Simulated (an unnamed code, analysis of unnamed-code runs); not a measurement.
# K4Br2O (I4/mmm), nudged elastic band: V_K hop (3.5 Å) (q = −1), part 2 of 3

Wanted: path and barrier of a jump of K in K4Br2O (I4/mmm) at charge −1. The case: V_K hop (3.5 Å), in a cell of 28 host atoms with 1 K taken out.

unnamed code; plane-wave PAW DFT, LDA; nudged elastic band between two relaxed defect structures at fixed charge in a uniform background.

So far: Starting point; Relaxation of the start point, charge −1; Relaxation of the end point, charge −1.

## Step 4: Nudged elastic band, charge −1

5 movable images are laid between the ends on straight lines. Each image feels the true force across the path and a spring force along it. The highest image is set to climb to the top of the path.

This step: plane-wave PAW DFT, LDA; nudged elastic band between two relaxed defect structures at fixed charge in a uniform background.

qm1.neb/input.yaml reads:

```yaml
crystal:
  lattice:
    - [0.0, -9.97680745, 0.0]
    - [9.97680745, 0.0, 0.0]
    - [-2.49420186, 2.49420186, 7.97065116]
  atoms:
    - { symbol: K, position: [0.08544001, 0.08636831, 0.31721512] }
    - { symbol: K, position: [0.24962618, 0.00091828, -0.00076004] }
    - { symbol: K, position: [0.00012402, 0.25044935, -0.00085106] }
    - { symbol: Br, position: [0.16257791, 0.16341368, 0.71189738] }
    - { symbol: Br, position: [0.31416162, 0.31506059, 0.27441295] }
    - { symbol: O, position: [0.00214268, 0.0030013, 0.00732503] }
    - { symbol: K, position: [0.08608798, 0.57059614, 0.30665242] }
    - { symbol: K, position: [0.24969496, 0.49075151, -0.0372686] }
    - { symbol: K, position: [0.42587992, 0.91621187, 0.68805211] }
    - { symbol: K, position: [0.00366604, 0.75430285, 0.01167515] }
    - { symbol: Br, position: [0.16571244, 0.69399426, 0.71063552] }
    - { symbol: Br, position: [0.31861785, 0.82470232, 0.28724533] }
    - { symbol: O, position: [0.00013846, 0.50021035, -0.00364773] }
    - { symbol: K, position: [0.56994118, 0.08679305, 0.30664994] }
    - { symbol: K, position: [0.75346021, 0.00450517, 0.01165644] }
    - { symbol: K, position: [0.91495354, 0.42673093, 0.68806617] }
    - { symbol: K, position: [0.48997485, 0.25067824, -0.03687986] }
    - { symbol: Br, position: [0.69320073, 0.16658557, 0.71069964] }
    - { symbol: Br, position: [0.82394526, 0.31957571, 0.28727763] }
    - { symbol: O, position: [0.49935948, 0.00102164, -0.00364424] }
    - { symbol: K, position: [0.56320591, 0.56462947, 0.33553627] }
    - { symbol: K, position: [0.73858821, 0.49918731, -0.00945674] }
    - { symbol: K, position: [0.92131271, 0.92209289, 0.69219566] }
    - { symbol: K, position: [0.49819515, 0.7393797, -0.00986556] }
    - { symbol: Br, position: [0.69587555, 0.69667387, 0.72776563] }
    - { symbol: Br, position: [0.82570984, 0.82686621, 0.28753063] }
    - { symbol: O, position: [0.50833123, 0.50926966, 0.04348361] }
total_charge: -1
basis:
  ecutwfc: 420
  xc_grid: 2
hamiltonian:
  xc: lda
kpoints:
  mp_grid: { grid: [1, 1, 1], shift: [0.25, 0.25, 0.25] }
scf:
  occupations: { method: fixed }
  max_iter: 60
output:
  forces: true
neb:
  images: 5
  f_tol: 0.03
  climbing: true
  initial_path: linear
  max_iterations: 45
  order_check: false
  final_atoms:
    - { symbol: K, position: [0.0864542, 0.08134504, 0.3175282] }
    - { symbol: K, position: [0.25158881, 0.00107575, 0.00049455] }
[... 5 atom lines left out ...]
    - { symbol: K, position: [0.25172362, 0.50051488, 0.00024441] }
[... 4 atom lines left out ...]
    - { symbol: O, position: [0.00721319, 0.50288043, 0.00752702] }
[... 2 atom lines left out ...]
    - { symbol: K, position: [0.8798009, 0.4270413, 0.71419721] }
    - { symbol: K, position: [0.51371519, 0.25331803, 5.852e-05] }
    - { symbol: Br, position: [0.6770296, 0.16037343, 0.70618366] }
    - { symbol: Br, position: [0.82436595, 0.30913658, 0.3086075] }
[... 1 atom line left out ...]
    - { symbol: K, position: [0.62417556, 0.57502686, 0.28637391] }
    - { symbol: K, position: [0.46889444, 0.42376237, -0.30281351] }
[... 1 atom line left out ...]
    - { symbol: K, position: [0.51363575, 0.744389, -0.010019] }
    - { symbol: Br, position: [0.67941099, 0.69300631, 0.69166813] }
    - { symbol: Br, position: [0.82612257, 0.84148051, 0.29473412] }
    - { symbol: O, position: [0.49632516, 0.49889499, -0.0068624] }
```

Launch:

```sh
> dft run input.yaml --threads 4 --pin off --max-ram 7536MiB --backend cpu --events-out ev --progress --plain --runs-dir out
```

Numbers of over 12 decimals in the logs are rounded to 6 here.

Output:

```text
[...]
Warning: neb: disabling space-group detection — the band's intermediate images generally break the endpoint symmetry, so the full k-mesh is solved, and no spatial operation symmetrises the density, except that a semilocal band can use its path's symmetry [...]
[...]
parallel-image band execution: 4 concurrent image workers
NEB image 0
Crystal: 27 atoms, lattice volume = 793.372 Å³
Basis set: ecut = 420 eV, 15519 PW (Γ), exchange–correlation on 144×144×120 points (8 copies of the dense FFT grid, shifted against one another)
Bands: 135, of which v1, the nominal top of the filled ones, is band 108 counted from 1 (107 counted from 0)
Symmetry: 1 space group operations
k-points: 1
[...]
SCF iter   1: F=—  HF=-46242.025814 eV  |F-HF|=—  |Δ(HF+E_count)|=         —  Δρ=1.18e-2  dr2=1.11e0  ethr=1.77e-3  ⟨swp⟩=5.0  Hψ=404  notcnv=0  defer=23
[...]
SCF iter  11: F=-46241.700584 eV  HF=-46241.700584 eV  |F-HF|=2.83e-9  |Δ(HF+E_count)|=   8.86e-8  Δρ=6.29e-7  dr2=5.56e-9  ethr=4.63e-11  ⟨swp⟩=4.0  Hψ=371  notcnv=0
SCF 1 converged in 11 iterations: F = -46241.700584 eV  dr2 = 5.56e-9
[...]
NSCF: frozen V_eff on 1 k-points
NEB image 6
SCF iter   1: F=—  HF=-46241.703567 eV  |F-HF|=—  |Δ(HF+E_count)|=         —  Δρ=1.17e-2  dr2=1.07e0  ethr=1.77e-3  ⟨swp⟩=5.0  Hψ=402  notcnv=0  defer=24
[...]
SCF iter   9: F=-46241.386907 eV  HF=-46241.386907 eV  |F-HF|=4.73e-9  |Δ(HF+E_count)|=   3.25e-7  Δρ=3.21e-6  dr2=9.41e-8  ethr=4.63e-11  ⟨swp⟩=5.0  Hψ=459  notcnv=0
SCF 2 converged in 9 iterations: F = -46241.386907 eV  dr2 = 9.41e-8
[...]
NEB end point (image 0): max|allowed force component| = 8.197e-3 eV/Å (the criterion of neb.relax_end_points is 1.000e-2)
NEB end point (image 6): max|allowed force component| = 1.350e-2 eV/Å (the criterion of neb.relax_end_points is 1.000e-2)
NEB image 1
SCF iter   1: F=—  HF=-46241.778024 eV  |F-HF|=—  |Δ(HF+E_count)|=         —  Δρ=1.16e-2  dr2=1.04e0  ethr=1.77e-3  ⟨swp⟩=5.0  Hψ=406  notcnv=0  defer=23
[...]
SCF iter  10: F=-46241.467922 eV  HF=-46241.467922 eV  |F-HF|=4.75e-8  |Δ(HF+E_count)|=   3.07e-7  Δρ=2.01e-6  dr2=5.43e-8  ethr=4.63e-11  ⟨swp⟩=5.0  Hψ=431  notcnv=0
SCF 3 converged in 10 iterations: F = -46241.467922 eV  dr2 = 5.43e-8
NEB image 2
SCF iter   1: F=—  HF=-46241.297980 eV  |F-HF|=—  |Δ(HF+E_count)|=         —  Δρ=1.16e-2  dr2=1.04e0  ethr=1.77e-3  ⟨swp⟩=5.0  Hψ=407  notcnv=0  defer=24
[...]
SCF iter  11: F=-46240.986945 eV  HF=-46240.986945 eV  |F-HF|=7.30e-8  |Δ(HF+E_count)|=   3.92e-8  Δρ=3.45e-6  dr2=9.31e-8  ethr=4.63e-11  ⟨swp⟩=5.0  Hψ=388  notcnv=0
SCF 4 converged in 11 iterations: F = -46240.986945 eV  dr2 = 9.31e-8
NEB image 3
SCF iter   1: F=—  HF=-46240.984971 eV  |F-HF|=—  |Δ(HF+E_count)|=         —  Δρ=1.17e-2  dr2=1.06e0  ethr=1.77e-3  ⟨swp⟩=5.0  Hψ=406  notcnv=0  defer=24
[...]
SCF iter  11: F=-46240.669790 eV  HF=-46240.669790 eV  |F-HF|=6.64e-8  |Δ(HF+E_count)|=   1.06e-8  Δρ=3.26e-6  dr2=8.25e-8  ethr=4.63e-11  ⟨swp⟩=5.0  Hψ=385  notcnv=0
SCF 5 converged in 11 iterations: F = -46240.669790 eV  dr2 = 8.25e-8
NEB image 4
SCF iter   1: F=—  HF=-46241.124701 eV  |F-HF|=—  |Δ(HF+E_count)|=         —  Δρ=1.17e-2  dr2=1.06e0  ethr=1.77e-3  ⟨swp⟩=5.0  Hψ=404  notcnv=0  defer=24
[...]
SCF iter  10: F=-46240.810473 eV  HF=-46240.810473 eV  |F-HF|=5.03e-9  |Δ(HF+E_count)|=   2.93e-7  Δρ=2.73e-6  dr2=7.22e-8  ethr=4.63e-11  ⟨swp⟩=3.0  Hψ=488  notcnv=0
SCF 6 converged in 10 iterations: F = -46240.810473 eV  dr2 = 7.22e-8
NEB image 5
SCF iter   1: F=—  HF=-46241.505944 eV  |F-HF|=—  |Δ(HF+E_count)|=         —  Δρ=1.17e-2  dr2=1.06e0  ethr=1.77e-3  ⟨swp⟩=5.0  Hψ=402  notcnv=0  defer=24
[...]
SCF iter  10: F=-46241.192477 eV  HF=-46241.192477 eV  |F-HF|=6.77e-9  |Δ(HF+E_count)|=   1.82e-7  Δρ=3.00e-6  dr2=8.47e-8  ethr=4.63e-11  ⟨swp⟩=3.0  Hψ=465  notcnv=0
SCF 7 converged in 10 iterations: F = -46241.192477 eV  dr2 = 8.47e-8
NEB iter   1: max|band force component| = 2.507e0 eV/Å  barrier→ = 1.0308 eV  barrier← = 0.7171 eV  Δτ_max = 0.2000 Å  (72 SCF iters)
NEB image 1
[...]
SCF iter  10: F=-46241.608544 eV  HF=-46241.608544 eV  |F-HF|=1.34e-9  |Δ(HF+E_count)|=   1.88e-8  Δρ=1.18e-6  dr2=1.57e-8  ethr=4.63e-11  ⟨swp⟩=3.0  Hψ=440  notcnv=0
SCF 8 converged in 10 iterations: F = -46241.608544 eV  dr2 = 1.57e-8
NEB image 2
[...]
SCF iter  10: F=-46241.340610 eV  HF=-46241.340610 eV  |F-HF|=8.05e-9  |Δ(HF+E_count)|=   1.12e-7  Δρ=9.34e-7  dr2=1.28e-8  ethr=4.63e-11  ⟨swp⟩=4.0  Hψ=412  notcnv=0
SCF 9 converged in 10 iterations: F = -46241.340610 eV  dr2 = 1.28e-8
NEB image 3
[...]
SCF iter  10: F=-46241.133022 eV  HF=-46241.133022 eV  |F-HF|=4.08e-9  |Δ(HF+E_count)|=   9.21e-8  Δρ=1.06e-6  dr2=1.45e-8  ethr=4.63e-11  ⟨swp⟩=4.0  Hψ=418  notcnv=0
SCF 10 converged in 10 iterations: F = -46241.133022 eV  dr2 = 1.45e-8
NEB image 4
[...]
SCF iter  10: F=-46241.160353 eV  HF=-46241.160353 eV  |F-HF|=3.41e-9  |Δ(HF+E_count)|=   5.35e-8  Δρ=7.52e-7  dr2=7.95e-9  ethr=4.63e-11  ⟨swp⟩=4.0  Hψ=417  notcnv=0
SCF 11 converged in 10 iterations: F = -46241.160353 eV  dr2 = 7.95e-9
NEB image 5
[...]
SCF iter   9: F=-46241.315078 eV  HF=-46241.315078 eV  |F-HF|=1.72e-8  |Δ(HF+E_count)|=   2.24e-7  Δρ=2.20e-6  dr2=4.34e-8  ethr=4.63e-11  ⟨swp⟩=4.0  Hψ=534  notcnv=0
SCF 12 converged in 9 iterations: F = -46241.315078 eV  dr2 = 4.34e-8
NEB iter   2: max|band force component| = 8.067e-1 eV/Å  barrier→ = 0.5676 eV  barrier← = 0.2539 eV  Δτ_max = 0.1550 Å  (49 SCF iters)
NEB image 1
[...]
SCF iter   9: F=-46241.645515 eV  HF=-46241.645515 eV  |F-HF|=3.90e-9  |Δ(HF+E_count)|=   3.57e-9  Δρ=1.55e-6  dr2=2.18e-8  ethr=4.63e-11  ⟨swp⟩=5.0  Hψ=441  notcnv=0
SCF 13 converged in 9 iterations: F = -46241.645515 eV  dr2 = 2.18e-8
NEB image 2
[...]
SCF iter  10: F=-46241.457518 eV  HF=-46241.457518 eV  |F-HF|=4.96e-9  |Δ(HF+E_count)|=   4.34e-9  Δρ=6.24e-7  dr2=5.58e-9  ethr=4.63e-11  ⟨swp⟩=4.0  Hψ=345  notcnv=0
SCF 14 converged in 10 iterations: F = -46241.457518 eV  dr2 = 5.58e-9
NEB image 3
[...]
SCF iter   9: F=-46241.260449 eV  HF=-46241.260449 eV  |F-HF|=1.14e-8  |Δ(HF+E_count)|=   1.17e-7  Δρ=2.45e-6  dr2=5.67e-8  ethr=4.63e-11  ⟨swp⟩=3.0  Hψ=541  notcnv=0
SCF 15 converged in 9 iterations: F = -46241.260449 eV  dr2 = 5.67e-8
NEB image 4
[...]
[... from here on, the SCF cycles and remarks between the steps are left out ...]
NEB iter   4: max|band force component| = 1.003e-1 eV/Å  barrier→ = 0.4377 eV  barrier← = 0.1240 eV  CI = image 4  Δτ_max = 0.1110 Å  (46 SCF iters)
NEB iter   5: max|band force component| = 1.059e-1 eV/Å  barrier→ = 0.4243 eV  barrier← = 0.1106 eV  CI = image 4  Δτ_max = 0.0571 Å  (41 SCF iters)
NEB iter   6: max|band force component| = 7.872e-2 eV/Å  barrier→ = 0.4195 eV  barrier← = 0.1058 eV  CI = image 4  Δτ_max = 0.0568 Å  (37 SCF iters)
NEB iter   7: max|band force component| = 6.910e-2 eV/Å  barrier→ = 0.4125 eV  barrier← = 0.0988 eV  CI = image 4  Δτ_max = 0.0566 Å  (36 SCF iters)
NEB iter   8: max|band force component| = 5.080e-2 eV/Å  barrier→ = 0.4069 eV  barrier← = 0.0932 eV  CI = image 4  Δτ_max = 0.0567 Å  (37 SCF iters)
NEB iter   9: max|band force component| = 4.520e-2 eV/Å  barrier→ = 0.4025 eV  barrier← = 0.0888 eV  CI = image 4  Δτ_max = 0.0567 Å  (35 SCF iters)
NEB iter  10: max|band force component| = 3.586e-2 eV/Å  barrier→ = 0.3992 eV  barrier← = 0.0855 eV  CI = image 4  Δτ_max = 0.0567 Å  (35 SCF iters)
NEB iter  11: max|band force component| = 5.655e-2 eV/Å  barrier→ = 0.3968 eV  barrier← = 0.0832 eV  CI = image 4  Δτ_max = 0.0284 Å  (37 SCF iters)
NEB iter  12: max|band force component| = 2.141e-2 eV/Å  barrier→ = 0.3952 eV  barrier← = 0.0815 eV  CI = image 4  Δτ_max = 0.0283 Å  (34 SCF iters)
NEB iter  13: max|band force component| = 4.402e-2 eV/Å  barrier→ = 0.3939 eV  barrier← = 0.0803 eV  CI = image 4  Δτ_max = 0.0429 Å  (7 SCF iters)
NEB iter  14: max|band force component| = 1.811e-2 eV/Å  barrier→ = 0.3930 eV  barrier← = 0.0793 eV  CI = image 4  Δτ_max = 0.0180 Å  (35 SCF iters)
NEB iter  15: max|band force component| = 2.723e-2 eV/Å  barrier→ = 0.3925 eV  barrier← = 0.0788 eV  CI = image 4  Δτ_max = 0.0140 Å  (7 SCF iters)
NEB iter  16: max|band force component| = 5.724e-2 eV/Å  barrier→ = 0.3922 eV  barrier← = 0.0786 eV  CI = image 4  Δτ_max = 0.0210 Å  (7 SCF iters)
NEB image 1
[...]
SCF iter   6: F=-46241.676659 eV  HF=-46241.676659 eV  |F-HF|=4.41e-8  |Δ(HF+E_count)|=   1.14e-8  Δρ=2.60e-6  dr2=5.50e-8  ethr=4.63e-11  ⟨swp⟩=5.0  Hψ=441  notcnv=0
SCF 71 converged in 6 iterations: F = -46241.676659 eV  dr2 = 5.50e-8
NEB image 2
[...]
SCF iter   7: F=-46241.609489 eV  HF=-46241.609489 eV  |F-HF|=3.81e-9  |Δ(HF+E_count)|=   4.11e-8  Δρ=9.28e-7  dr2=5.93e-9  ethr=4.63e-11  ⟨swp⟩=3.0  Hψ=443  notcnv=0
SCF 72 converged in 7 iterations: F = -46241.609489 eV  dr2 = 5.93e-9
NEB image 3
[...]
SCF iter   7: F=-46241.414615 eV  HF=-46241.414615 eV  |F-HF|=1.19e-8  |Δ(HF+E_count)|=   1.40e-8  Δρ=1.91e-6  dr2=2.92e-8  ethr=4.63e-11  ⟨swp⟩=3.0  Hψ=542  notcnv=0
SCF 73 converged in 7 iterations: F = -46241.414615 eV  dr2 = 2.92e-8
NEB image 4
[...]
SCF iter   7: F=-46241.308501 eV  HF=-46241.308501 eV  |F-HF|=2.78e-9  |Δ(HF+E_count)|=   8.44e-9  Δρ=8.07e-7  dr2=4.78e-9  ethr=4.63e-11  ⟨swp⟩=4.0  Hψ=367  notcnv=0
SCF 74 converged in 7 iterations: F = -46241.308501 eV  dr2 = 4.78e-9
NEB image 5
[...]
SCF iter   7: F=-46241.366704 eV  HF=-46241.366704 eV  |F-HF|=2.06e-9  |Δ(HF+E_count)|=   2.26e-8  Δρ=1.33e-6  dr2=1.27e-8  ethr=4.63e-11  ⟨swp⟩=5.0  Hψ=355  notcnv=0
SCF 75 converged in 7 iterations: F = -46241.366704 eV  dr2 = 1.27e-8
NEB image 1
[...]
NEB image 2
[...]
NEB image 3
[...]
NEB image 5
[...]
NEB image 4
[...]
the band table was solved once a step of the walk had ended and its energy, with any forces and stress, was formed, with the checks that follow a solve (757 applications of the Hamiltonian). They found nothing against the state; [...]
NEB iter  17: max|band force component| = 1.516e-2 eV/Å  barrier→ = 0.3921 eV  barrier← = 0.0784 eV  CI = image 4  Δτ_max = 0.0000 Å  (34 SCF iters)
SCF converged after 7 iterations
Free energy (F): -46241.308501 eV
[...]
Internal energy: -46241.308501 eV  (E = F + TS)
E sigma→0 (E₀):  -46241.308501 eV
Fermi energy:    4.168594 eV
[...]
--- Forces (eV/Å), atoms counted from 1 ---
  atom   1  K     -0.00015365    -0.00001040     0.00179252
  atom   2  K      0.00193414    -0.00045745    -0.00202583
  [... 5 atoms left out ...]
  atom   8  K     -0.00243556    -0.00005703    -0.00272388
  [... 4 atoms left out ...]
  atom  13  O     -0.00046497     0.00140299     0.00279662
  [... 2 atoms left out ...]
  atom  16  K     -0.00098896    -0.00046702     0.00120428
  atom  17  K      0.00056559    -0.00107715    -0.00040062
  atom  18  Br    -0.00059961     0.00002502    -0.00033117
  [... 2 atoms left out ...]
  atom  21  K      0.00030655    -0.00060586     0.00145140
  atom  22  K     -0.00386655     0.00233405     0.00092289
  [... 1 atom left out ...]
  atom  24  K     -0.00030940     0.00227249    -0.00095096
  atom  25  Br     0.00277239    -0.00118137    -0.00039726
  [... 1 atom left out ...]
  atom  27  O      0.00111430    -0.00127949    -0.00195215
  max |Σ_I F_I| component: 2.65e-5 eV/Å
--- Band table (eV) ---
[...]
this run last wrote the band of iteration 17 to <dir>; this run last wrote the band within `neb.f_tol` of iteration 15 to <dir>
--- NEB band (7 images, 17 band iterations, 595 SCF iterations) ---
  forward barrier  = 0.392083 eV
  backward barrier = 0.078407 eV
  climbing image's point = of an order that was not read
  energies are F+E_penalty+E_count in eV, relative to image 0
  image     s (Å)  Δ vs image 0  max|band force component| (eV/Å)
      0    0.0000      0.000000                                 —
      1    0.7215      0.023925                          5.728e-3
      2    1.4430      0.091095                          8.625e-3
      3    2.1645      0.285969                          1.516e-2
  *   4    2.8859      0.392083                          3.849e-3
      5    3.8231      0.333880                          1.314e-2
      6    4.7604      0.313677                                 —
  climbing-image geometry (image 4):
  cell:  # Å, volume = 793.3722 Å³
    - [0.0, -9.97680745, 0.0]
    - [9.97680745, 0.0, 0.0]
    - [-2.49420186, 2.49420186, 7.97065116]
  atoms:
    - { symbol: K, position: [0.082712, 0.082193, 0.318387] }
    - { symbol: K, position: [0.242552, 0.007522, 0.007186] }
    - { symbol: K, position: [-0.031786, 0.257549, 0.002639] }
    - { symbol: Br, position: [0.170532, 0.170501, 0.723812] }
    - { symbol: Br, position: [0.329044, 0.311705, 0.303520] }
    - { symbol: O, position: [-0.005569, 0.006324, 0.008667] }
    - { symbol: K, position: [0.050221, 0.586273, 0.296753] }
    - { symbol: K, position: [0.266646, 0.493346, 0.030528] }
    - { symbol: K, position: [0.412001, 0.920808, 0.684659] }
    - { symbol: K, position: [-0.022577, 0.747186, -0.008384] }
    - { symbol: Br, position: [0.159111, 0.698772, 0.705595] }
    - { symbol: Br, position: [0.304870, 0.825805, 0.280544] }
    - { symbol: O, position: [0.009348, 0.500019, -0.005886] }
    - { symbol: K, position: [0.567308, 0.071697, 0.309442] }
    - { symbol: K, position: [0.744481, -0.004263, 0.006875] }
    - { symbol: K, position: [0.968764, 0.425735, 0.694545] }
    - { symbol: K, position: [0.497528, 0.249178, -0.002762] }
    - { symbol: Br, position: [0.673212, 0.138908, 0.704509] }
    - { symbol: Br, position: [0.819190, 0.305688, 0.303277] }
    - { symbol: O, position: [0.492306, -0.003447, -0.001626] }
    - { symbol: K, position: [0.643109, 0.577901, 0.298533] }
    - { symbol: K, position: [0.592535, 0.445511, -0.228709] }
    - { symbol: K, position: [0.925027, 0.932853, 0.696133] }
    - { symbol: K, position: [0.476858, 0.741952, -0.016819] }
    - { symbol: Br, position: [0.678391, 0.711672, 0.690937] }
    - { symbol: Br, position: [0.827790, 0.840434, 0.295654] }
    - { symbol: O, position: [0.509869, 0.502523, 0.010526] }
```

It took 11 min on 4 threads of Arm Neoverse N1, shared host; peak memory 2.6 GiB; 29 min of CPU time.

Reading the cycles: dr2 is the Hartree energy of the density residual (eV), the measure of convergence; HF is the Harris–Foulkes estimate of the energy, which meets the free energy F at convergence.

(Part 2 of 3 ends here.)

[Logs are printed without paths, hosts, clocks, repeated set-up lines and the standing remarks that a program may print on its own settings, such as how far it seeks lower states.]

[Hosts, paths, dates, database ids (printed as entryN), source tags and the programs' standing remarks are cut or masked in the printed files.]
